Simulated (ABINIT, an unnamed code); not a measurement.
**InP (F-43m): from the cell to the phonon bands**

Wanted: phonon bands, density of states and zone-centre response of InP (F-43m).

Main program and level: ABINIT 10.8.3; DFT LDA, scalar-relativistic, plane waves, HGH norm-conserving pseudopotentials.

The experiments to compare with:

For InP, zinc blende (bulk InP reference crystal), “Universal growth of ultra-thin III–V semiconductor single crystals” (2020, pmc:7414113) gives, by Raman, 532 nm excitation: Raman mode (TO, bulk) 306 cm⁻¹ [bulk reference spectrum shown in the supplement; assignment to TO implied by order].

The database entry behind the starting cell differs from later determinations by our own check (0.1 to 0.3 % short, probably kX units), so it need not match the best structure at ambient conditions.

## (1) The starting structure

It takes space group F-43m (No. 216, cubic). Conventional cell: a = 5.823 Å, b = 5.823 Å, c = 5.823 Å, α = 90.00°, β = 90.00°, γ = 90.00°. Nearest to In lie 4 P at 2.52 Å. Nearest to P lie 4 In at 2.52 Å. Farther neighbours are not listed.

Coordinates:

```cif
data_structure
_symmetry_space_group_name_H-M 'P 1'
_symmetry_Int_Tables_number 1
_cell_length_a 4.1176
_cell_length_b 4.1176
_cell_length_c 4.1176
_cell_angle_alpha 60.000
_cell_angle_beta 60.000
_cell_angle_gamma 60.000
_cell_volume 49.37
loop_
_atom_site_label
_atom_site_type_symbol
_atom_site_fract_x
_atom_site_fract_y
_atom_site_fract_z
_atom_site_occupancy
In1 In 0.00000 0.00000 0.00000 1
P2 P 0.25000 0.25000 0.25000 1
```

## (2) Relaxation

The harmonic expansion needs vanishing forces, and a free crystal bears no stress, so cell and atoms are brought to rest. Stress is more sensitive to the basis than forces are: the last 3 Ha under the cutoff are smoothed with ecutsm, and the cutoff is raised above that of the later runs.

The starting cell comes from a relaxation made beforehand in the unnamed code (LDA, PseudoDojo NC).

File relax.abi:

```
# relaxation
ionmov 2
optcell 2
dilatmx 1.08
ntime 40
tolmxf 1.0d-05
tolvrs 1.0d-14
prtwf 0
prtden 0
chksymtnons 0

# basis, mesh and filling
ecut 31.0
ecutsm 3.0
ixc 7
ngkpt 10 10 10
nshiftk 1
shiftk 0.0 0.0 0.0
istwfk *1
occopt 1
nband 4
nstep 100
diemac 9.0
prtebands 0
prtgsr 0
useylm 1

# cell and atoms
acell 7.781227251 7.781227251 7.781227251
rprim 
    -0.7071067812 0.0 0.7071067812
    0.0 0.7071067812 0.7071067812
    -0.7071067812 0.7071067812 0.0
ntypat 2
znucl 49 15
natom 2
typat 1 2
xred 
    0.0 0.0 0.0
    0.25 0.25 0.25
pp_dirpath "./pseudo"
pseudos "In.hgh, P.hgh"
```

Run with:

```bash
$ OMP_NUM_THREADS=1 mpirun -n 4 abinit relax.abi > relax.log
```

Numbers of over 12 decimals in the logs are rounded to 6 here.

relax.abo, the main output file:

```text
[banners, grids, parts of the stress and lines that vanish by symmetry left out]
- input  file    -> relax.abi
- output file    -> relax.abo
- root for input  files -> relaxi
[...]
Symmetries : space group F-4 3 m (#216); Bravais cF (face-center cubic)
[...]
mpw =        3495          nfft =       91125          nkpt =          47
[...]
== DATASET  1 ==================================================================
[...]
cutoff_energies: {ecut:  31.0, pawecutdg:  -1.0, }
[...]
Exchange-correlation functional for the present dataset will be:
  LDA: Perdew-Wang 92 LSD fit to Ceperley-Alder data - ixc=7
[...]
ETOT  1  -8.671097    -8.671E+00 7.184E-02 2.776E+02
 ETOT  2  -8.704465    -3.337E-02 4.176E-05 2.261E+01
 ETOT  3  -8.706538    -2.073E-03 4.039E-05 1.956E+00
 ETOT  4  -8.706666    -1.273E-04 1.057E-06 1.693E-02
 ETOT  5  -8.706666    -7.902E-07 8.603E-08 1.618E-04
[...]
At SCF step   11       vres2   =  8.57E-15 < tolvrs=  1.00E-14 =>converged.
[...]
sigma(1 1)=  1.11837815E-04  sigma(3 2)=  0.00000000E+00
  sigma(2 2)=  1.11837815E-04  sigma(3 1)=  0.00000000E+00
  sigma(3 3)=  1.11837815E-04  sigma(2 1)=  0.00000000E+00
[...]
convergence: {deltae: -1.243E-14, res2:  8.568E-15, residm:  9.265E-14, diffor: null, }
etotal    :  -8.70666636E+00
[...]
ETOT  1  -8.706936    -8.707E+00 2.529E-04 7.011E-01
[...]
At SCF step    9       vres2   =  1.61E-15 < tolvrs=  1.00E-14 =>converged.
[...]
sigma(1 1)=  9.12304228E-05  sigma(3 2)=  0.00000000E+00
  sigma(2 2)=  9.12304228E-05  sigma(3 1)=  0.00000000E+00
  sigma(3 3)=  9.12304228E-05  sigma(2 1)=  0.00000000E+00
[...]
convergence: {deltae: -3.588E-13, res2:  1.611E-15, residm:  8.765E-19, diffor: null, }
etotal    :  -8.70700602E+00
[...]
ETOT  1  -8.706466    -8.706E+00 2.318E+01 1.172E+01
[...]
At SCF step   10       vres2   =  2.26E-16 < tolvrs=  1.00E-14 =>converged.
[...]
sigma(1 1)= -7.64214990E-06  sigma(3 2)=  0.00000000E+00
  sigma(2 2)= -7.64214990E-06  sigma(3 1)=  0.00000000E+00
  sigma(3 3)= -7.64214990E-06  sigma(2 1)=  0.00000000E+00
[...]
convergence: {deltae: -4.761E-13, res2:  2.260E-16, residm:  1.247E-19, diffor: null, }
etotal    :  -8.70760911E+00
[...]
ETOT  1  -8.707606    -8.708E+00 2.429E-10 6.675E-02
[...]
At SCF step    9       vres2   =  1.81E-16 < tolvrs=  1.00E-14 =>converged.
[...]
sigma(1 1)=  4.37762955E-07  sigma(3 2)=  0.00000000E+00
  sigma(2 2)=  4.37762955E-07  sigma(3 1)=  0.00000000E+00
  sigma(3 3)=  4.37762955E-07  sigma(2 1)=  0.00000000E+00
[...]
convergence: {deltae: -5.791E-13, res2:  1.811E-16, residm:  4.232E-20, diffor: null, }
etotal    :  -8.70761273E+00
[...]
ETOT  1  -8.707613    -8.708E+00 4.804E-10 1.967E-04
[...]
ETOT  6  -8.707613     3.020E-13 9.760E-18 7.452E-13
 ETOT  7  -8.707613    -8.171E-14 4.354E-19 6.430E-15
 At SCF step    7       vres2   =  6.43E-15 < tolvrs=  1.00E-14 =>converged.
[...]
sigma(1 1)=  1.86116814E-09  sigma(3 2)=  0.00000000E+00
  sigma(2 2)=  1.86116814E-09  sigma(3 1)=  0.00000000E+00
  sigma(3 3)=  1.86116814E-09  sigma(2 1)=  0.00000000E+00
[...]
convergence: {deltae: -8.171E-14, res2:  6.430E-15, residm:  4.354E-19, diffor: null, }
etotal    :  -8.70761275E+00
[...]
At Broyd/MD step   5, gradients are converged :
[...]
sigma(1 1)=  1.86116814E-09  sigma(3 2)=  0.00000000E+00
  sigma(2 2)=  1.86116814E-09  sigma(3 1)=  0.00000000E+00
  sigma(3 3)=  1.86116814E-09  sigma(2 1)=  0.00000000E+00
[...]
- sigma(1 1)=  5.47574573E-05  sigma(3 2)=  0.00000000E+00
- sigma(2 2)=  5.47574573E-05  sigma(3 1)=  0.00000000E+00
- sigma(3 3)=  5.47574573E-05  sigma(2 1)=  0.00000000E+00
[...]
fcart     -0.0000000000E+00 -0.0000000000E+00 -0.0000000000E+00
           strten      1.8611681434E-09  1.8611681434E-09  1.8611681434E-09
================================================================================

[key lines of the parts left out:]
pressure_GPa:  -5.4757E-05
Total energy (etotal) [Ha]= -8.70761274692369E+00
```

Run time: 29 s. Hardware: 4 MPI ranks of Arm Neoverse V1, shared host; 1.9 min of CPU time.

The steps of the relaxation:

```
step  energy less that of the first step (eV)  largest force (eV/Å)  volume (Å³)
   1                                   0.0000                0.0000        49.37
   2                                  -0.0092                0.0000        48.87
   3                                  -0.0257                0.0000        46.83
   4                                  -0.0258                0.0000        46.98
   5                                  -0.0258                0.0000        46.97
```

```
conventional cell, symmetrised  before  after  change
                         a (Å)   5.823  5.727  -1.6 %
                         b (Å)   5.823  5.727  -1.6 %
                         c (Å)   5.823  5.727  -1.6 %
              volume (Å³/atom)   24.68  23.49  -4.9 %
```

The relaxed structure:

```xyz
2
Lattice="-2.8637 0.0000 2.8637 0.0000 2.8637 2.8637 -2.8637 2.8637 0.0000" Properties=species:S:1:pos:R:3 pbc="T T T"
In    0.0000    0.0000    0.0000
P    -1.4319    1.4319    1.4319
```

Numbers from this step:

* volume per atom: 23.49 Å³
* pressure: -5.48e-5 GPa

The volume changes by -4.9 % from the cell with which this run began.

## (3) Ground state

First-order wavefunctions inherit every error of the ground state, hence the very tight tolvrs.

File gs.abi:

```
# ground state
tolvrs 1.0d-16
prtden 1
prtwf 1

# basis, mesh and filling
ecut 24.0
ixc 7
ngkpt 12 12 12
nshiftk 1
shiftk 0.0 0.0 0.0
istwfk *1
occopt 1
nband 4
nstep 100
diemac 9.0
prtebands 0
prtgsr 0
useylm 1

# cell and atoms
acell 7.653264908 7.653264908 7.653264908
rprim 
    -0.7071067812 0.0 0.7071067812
    0.0 0.7071067812 0.7071067812
    -0.7071067812 0.7071067812 0.0
ntypat 2
znucl 49 15
natom 2
typat 1 2
xred 
    0.0 0.0 0.0
    0.25 0.25 0.25
pp_dirpath "./pseudo"
pseudos "In.hgh, P.hgh"
```

Run with:

```bash
$ OMP_NUM_THREADS=1 mpirun -n 4 abinit gs.abi > gs.log
```

gs.abo, the main output file:

```text
[banners, grids, parts of the stress and lines that vanish by symmetry left out]
- input  file    -> gs.abi
- output file    -> gs.abo
- root for input  files -> gsi
[...]
Symmetries : space group F-4 3 m (#216); Bravais cF (face-center cubic)
[...]
mpw =        1812          nfft =       46656          nkpt =          72
[...]
== DATASET  1 ==================================================================
[...]
cutoff_energies: {ecut:  24.0, pawecutdg:  -1.0, }
[...]
Exchange-correlation functional for the present dataset will be:
  LDA: Perdew-Wang 92 LSD fit to Ceperley-Alder data - ixc=7
[...]
ETOT  1  -8.678152    -8.678E+00 2.618E-02 1.543E+02
 ETOT  2  -8.705110    -2.696E-02 3.348E-05 1.230E+01
 ETOT  3  -8.707300    -2.190E-03 3.935E-05 9.430E-01
 ETOT  4  -8.707412    -1.121E-04 1.633E-06 6.662E-03
 ETOT  5  -8.707413    -5.512E-07 2.767E-08 4.572E-05
[...]
ETOT 11  -8.707413    -6.626E-13 3.985E-15 5.145E-16
 ETOT 12  -8.707413     6.022E-13 6.432E-16 5.943E-19
 At SCF step   12       vres2   =  5.94E-19 < tolvrs=  1.00E-16 =>converged.
[...]
sigma(1 1)=  2.72529532E-06  sigma(3 2)=  0.00000000E+00
  sigma(2 2)=  2.72529532E-06  sigma(3 1)=  0.00000000E+00
  sigma(3 3)=  2.72529532E-06  sigma(2 1)=  0.00000000E+00
[...]
convergence: {deltae:  6.022E-13, res2:  5.943E-19, residm:  6.432E-16, diffor: null, }
etotal    :  -8.70741298E+00
[...]
sigma(1 1)=  2.72529532E-06  sigma(3 2)=  0.00000000E+00
  sigma(2 2)=  2.72529532E-06  sigma(3 1)=  0.00000000E+00
  sigma(3 3)=  2.72529532E-06  sigma(2 1)=  0.00000000E+00
[...]
- sigma(1 1)=  8.01809566E-02  sigma(3 2)=  0.00000000E+00
- sigma(2 2)=  8.01809566E-02  sigma(3 1)=  0.00000000E+00
- sigma(3 3)=  8.01809566E-02  sigma(2 1)=  0.00000000E+00
[...]
fcart     -0.0000000000E+00 -0.0000000000E+00 -0.0000000000E+00
           strten      2.7252953203E-06  2.7252953203E-06  2.7252953203E-06
================================================================================

[key lines of the parts left out:]
pressure_GPa:  -8.0181E-02
```

Wall time 5.4 s (4 MPI ranks); 21 s of CPU time.

Numbers from this step:

* pressure: -0.08018 GPa

The cell stands at -0.080 GPa, close enough for phonons.

## (4) The gap at rest

Empty bands on the ground state's density check that the gap assumed so far is there in this cell.

File gap.abi:

```
# empty bands on the ground state's density
iscf -2
getden_filepath "gso_DEN"
tolwfr 1.0d-12
nbdbuf 2
prtwf 0

# basis, mesh and filling
ecut 24.0
ixc 7
ngkpt 12 12 12
nshiftk 1
shiftk 0.0 0.0 0.0
istwfk *1
occopt 1
nband 8
nstep 100
diemac 9.0
prtebands 0
prtgsr 0
useylm 1

# cell and atoms
acell 7.653264908 7.653264908 7.653264908
rprim 
    -0.7071067812 0.0 0.7071067812
    0.0 0.7071067812 0.7071067812
    -0.7071067812 0.7071067812 0.0
ntypat 2
znucl 49 15
natom 2
typat 1 2
xred 
    0.0 0.0 0.0
    0.25 0.25 0.25
pp_dirpath "./pseudo"
pseudos "In.hgh, P.hgh"
```

Run with:

```bash
$ OMP_NUM_THREADS=1 mpirun -n 4 abinit gap.abi > gap.log
```

gap.abo, the main output file:

```text
[banners, grids, parts of the stress and lines that vanish by symmetry left out]
- input  file    -> gap.abi
- output file    -> gap.abo
- root for input  files -> gapi
[...]
Symmetries : space group F-4 3 m (#216); Bravais cF (face-center cubic)
[...]
mpw =        1812          nfft =       46656          nkpt =          72
[...]
== DATASET  1 ==================================================================
[...]
cutoff_energies: {ecut:  24.0, pawecutdg:  -1.0, }
[...]
Exchange-correlation functional for the present dataset will be:
  LDA: Perdew-Wang 92 LSD fit to Ceperley-Alder data - ixc=7
[...]
-outvars: echo values of variables after computation
            acell      7.6532649080E+00  7.6532649080E+00  7.6532649080E+00 Bohr
================================================================================
```

The job ended after 4.2 s (4 MPI ranks).

This step gave:

| Item | Value |
| --- | --- |
| gap on the k-mesh | 1.241 eV |

In this cell the gap on the mesh is 1.2 eV, direct, so fixed occupations hold.

## (5) Zone-centre response

The derivative of the wavefunctions by k comes first, since the response to a field is built on it; then the field and the displacements that symmetry doesn't supply are solved at q = 0.

It reads the wavefunctions written in step 3.

File dfpt_gamma.abi:

```
ndtset 2

# common to the responses
getwfk_filepath "gso_WFK"
kptopt 2
nqpt 1
qpt 0.0 0.0 0.0
asr 0
chneut 0

# d/dk
rfelfd1 2
rfdir1 1 1 1
iscf1 -3
tolwfr1 1.0d-20

# displacements, field
rfphon2 1
rfatpol2 1 2
rfdir2 1 1 1
rfelfd2 3
getddk2 1
tolvrs2 1.0d-10
prtwf2 0

# basis, mesh and filling
ecut 24.0
ixc 7
ngkpt 12 12 12
nshiftk 1
shiftk 0.0 0.0 0.0
istwfk *1
occopt 1
nband 4
nstep 100
diemac 9.0
prtebands 0
prtgsr 0
useylm 1

# cell and atoms
acell 7.653264908 7.653264908 7.653264908
rprim 
    -0.7071067812 0.0 0.7071067812
    0.0 0.7071067812 0.7071067812
    -0.7071067812 0.7071067812 0.0
ntypat 2
znucl 49 15
natom 2
typat 1 2
xred 
    0.0 0.0 0.0
    0.25 0.25 0.25
pp_dirpath "./pseudo"
pseudos "In.hgh, P.hgh"
```

Run with:

```bash
$ OMP_NUM_THREADS=1 mpirun -n 4 abinit dfpt_gamma.abi > dfpt_gamma.log
```

dfpt_gamma.abo, the main output file:

```text
[banners, grids, parts of the stress and lines that vanish by symmetry left out]
- input  file    -> dfpt_gamma.abi
- output file    -> dfpt_gamma.abo
- root for input  files -> dfpt_gammai
[...]
DATASET    1 : space group F-4 3 m (#216); Bravais cF (face-center cubic)
[...]
nfft =       46656          nkpt =         868
[...]
DATASET    2 : space group F-4 3 m (#216); Bravais cF (face-center cubic)
[...]
nfft =       46656          nkpt =         868
[...]
== DATASET  1 ==================================================================
[...]
cutoff_energies: {ecut:  24.0, pawecutdg:  -1.0, }
[...]
Exchange-correlation functional for the present dataset will be:
  LDA: Perdew-Wang 92 LSD fit to Ceperley-Alder data - ixc=7
[...]
- 15.00000   5.00000     10605                znucl, zion, pspdat
[...]
Perturbation : derivative vs k along direction   1
[...]
-ETOT  1  -8.312232     -8.312E+00 9.584E-01 0.000E+00
 ETOT  2  -8.337183     -2.495E-02 4.269E-02 0.000E+00
 ETOT  3  -8.337476     -2.930E-04 4.476E-03 0.000E+00
 ETOT  4  -8.337488     -1.221E-05 2.191E-04 0.000E+00
 ETOT  5  -8.337489     -8.172E-07 2.603E-05 0.000E+00
[...]
At SCF step   21   max residual=  1.00E-20 < tolwfr=  1.00E-20 =>converged.
[...]
Perturbation : derivative vs k along direction   2
[...]
-ETOT  1  -8.312639     -8.313E+00 1.160E+00 0.000E+00
[...]
At SCF step   19   max residual=  1.00E-20 < tolwfr=  1.00E-20 =>converged.
[...]
Perturbation : derivative vs k along direction   3
[...]
-ETOT  1  -8.312232     -8.312E+00 9.584E-01 0.000E+00
[...]
At SCF step   21   max residual=  1.00E-20 < tolwfr=  1.00E-20 =>converged.
[...]
1        1       3.7213385487   -0.0000000000
     1        2      -1.8606692743    0.0000000000
     1        3      -1.8606692744    0.0000000000
     2        1      -1.8606692743    0.0000000000
     2        2       3.7213385487    0.0000000000
     2        3       1.8606692744    0.0000000000
     3        1      -1.8606692744    0.0000000000
     3        2       1.8606692744    0.0000000000
     3        3       3.7213385488    0.0000000000
[...]
== DATASET  2 ==================================================================
[...]
cutoff_energies: {ecut:  24.0, pawecutdg:  -1.0, }
[...]
Exchange-correlation functional for the present dataset will be:
  LDA: Perdew-Wang 92 LSD fit to Ceperley-Alder data - ixc=7
[...]
Perturbation : displacement of atom   1   along direction   1
[...]
-ETOT  1   5.996745     -2.736E+01 8.517E-02 3.387E+03
[...]
At SCF step    9       vres2   =  9.12E-11 < tolvrs=  1.00E-10 =>converged.
[...]
Perturbation : displacement of atom   2   along direction   1
[...]
-ETOT  1   53.371192384179     -1.410E+02 3.987E+00 1.275E+05
[...]
At SCF step   10       vres2   =  4.69E-11 < tolvrs=  1.00E-10 =>converged.
[...]
Perturbation : homogeneous electric field along direction   1
[...]
-ETOT  1  -213.56594295488     -2.136E+02 5.346E+02 2.742E+04
[...]
ETOT 10  -224.82271078403     -2.923E-10 5.579E-09 2.205E-10
 ETOT 11  -224.82271078406     -3.044E-11 8.021E-10 2.483E-12
 At SCF step   11       vres2   =  2.48E-12 < tolvrs=  1.00E-10 =>converged.
[...]
Dielectric tensor, in cartesian coordinates,
[...]
1    4   1    4         9.8159130063        -0.0000000000
   1    4   2    4         0.0000000000        -0.0000000000
   1    4   3    4         0.0000000000        -0.0000000000
   2    4   1    4         0.0000000000        -0.0000000000
   2    4   2    4         9.8159130063        -0.0000000000
   2    4   3    4        -0.0000000000        -0.0000000000
   3    4   1    4         0.0000000000        -0.0000000000
   3    4   2    4        -0.0000000000        -0.0000000000
   3    4   3    4         9.8159130063        -0.0000000000
  Effective charges, in cartesian coordinates,
[...]
1    1   1    4         2.3537298577         0.0000000000
   2    1   1    4         0.0000000000         0.0000000000
   3    1   1    4        -0.0000000000         0.0000000000
   1    2   1    4        -2.3640276459         0.0000000000
   2    2   1    4         0.0000000000         0.0000000000
[...]
Effective charges, in cartesian coordinates,
[...]
2    4   1    2         0.0000000000         0.0000000000
   3    4   1    2         0.0000000000         0.0000000000
   1    4   2    2         0.0000000000         0.0000000000
   2    4   2    2        -2.3640278639         0.0000000000
   3    4   2    2         0.0000000000         0.0000000000
   1    4   3    2         0.0000000000         0.0000000000
   2    4   3    2         0.0000000000         0.0000000000
   3    4   3    2        -2.3640278639         0.0000000000
  Phonon wavevector (reduced coordinates) :  0.00000  0.00000  0.00000
 Phonon energies in Hartree :
[...]
Phonon frequencies in cm-1    :
-  7.489645E-01  7.489646E-01  7.489647E-01  3.115068E+02  3.115068E+02
-  3.115068E+02
  Phonon at Gamma, with non-analyticity in the
[...]
Phonon energies in Hartree :
[...]
Phonon frequencies in cm-1    :
-  7.489645E-01  7.489646E-01  7.888193E-01  3.115068E+02  3.115068E+02
-  3.484855E+02
  Phonon at Gamma, with non-analyticity in the
[...]
Phonon energies in Hartree :
[...]
Phonon frequencies in cm-1    :
-  7.489645E-01  7.489647E-01  7.888191E-01  3.115068E+02  3.115068E+02
-  3.484855E+02
  Phonon at Gamma, with non-analyticity in the
[...]
Phonon energies in Hartree :
[...]
Phonon frequencies in cm-1    :
-  7.489646E-01  7.489647E-01  7.888190E-01  3.115068E+02  3.115068E+02
-  3.484855E+02
[...]
fcart2     0.0000000000E+00  0.0000000000E+00  0.0000000000E+00
           strten2     0.0000000000E+00  0.0000000000E+00  0.0000000000E+00
================================================================================
```

It took 5.1 min on 4 MPI ranks; 20 min of CPU time.

Read from the output:

| Item | Value |
| --- | --- |
| miss of the charge sum rule | 0.01030 e |
| largest acoustic frequency at the zone centre before the sum rule | 0.75 cm⁻¹ |
| highest optical zone-centre mode (no LO-TO term) | 311.5 cm⁻¹ |
| lowest optical zone-centre mode | 311.5 cm⁻¹ |
| mean high-frequency dielectric constant | 9.816 |
| largest Born charge in size (third of the trace) | 2.364 e |

Born charge (rows field, columns displacement), before the sum rule (e), principal values of the symmetric part by kind of site:

```csv
atom,atoms with these values,low,middle,high,mean
In1,1,2.35,2.35,2.35,2.35
P2,1,-2.36,-2.36,-2.36,-2.36
```

In full for P2:

```
-2.36  0.00  0.00
 0.00 -2.36  0.00
 0.00  0.00 -2.36
```

High-frequency dielectric tensor:

```
9.82 0.00 0.00
0.00 9.82 0.00
0.00 0.00 9.82
```

The acoustic modes at Γ come out as far as 0.8 cm⁻¹ from zero, where they should vanish, a small numerical error; the Born charges miss their sum rule by 0.010 e, which is good.

[end of part 1 of 4]

[Host names and launcher messages were left out of these logs when they were recorded.]

[Logs are printed without paths, hosts, clocks, repeated set-up lines and the standing remarks that a program may print on its own settings, such as how far it seeks lower states.]

[Hosts, paths, dates, database ids (printed as entryN), source tags and the programs' standing remarks are cut or masked in the printed files.]
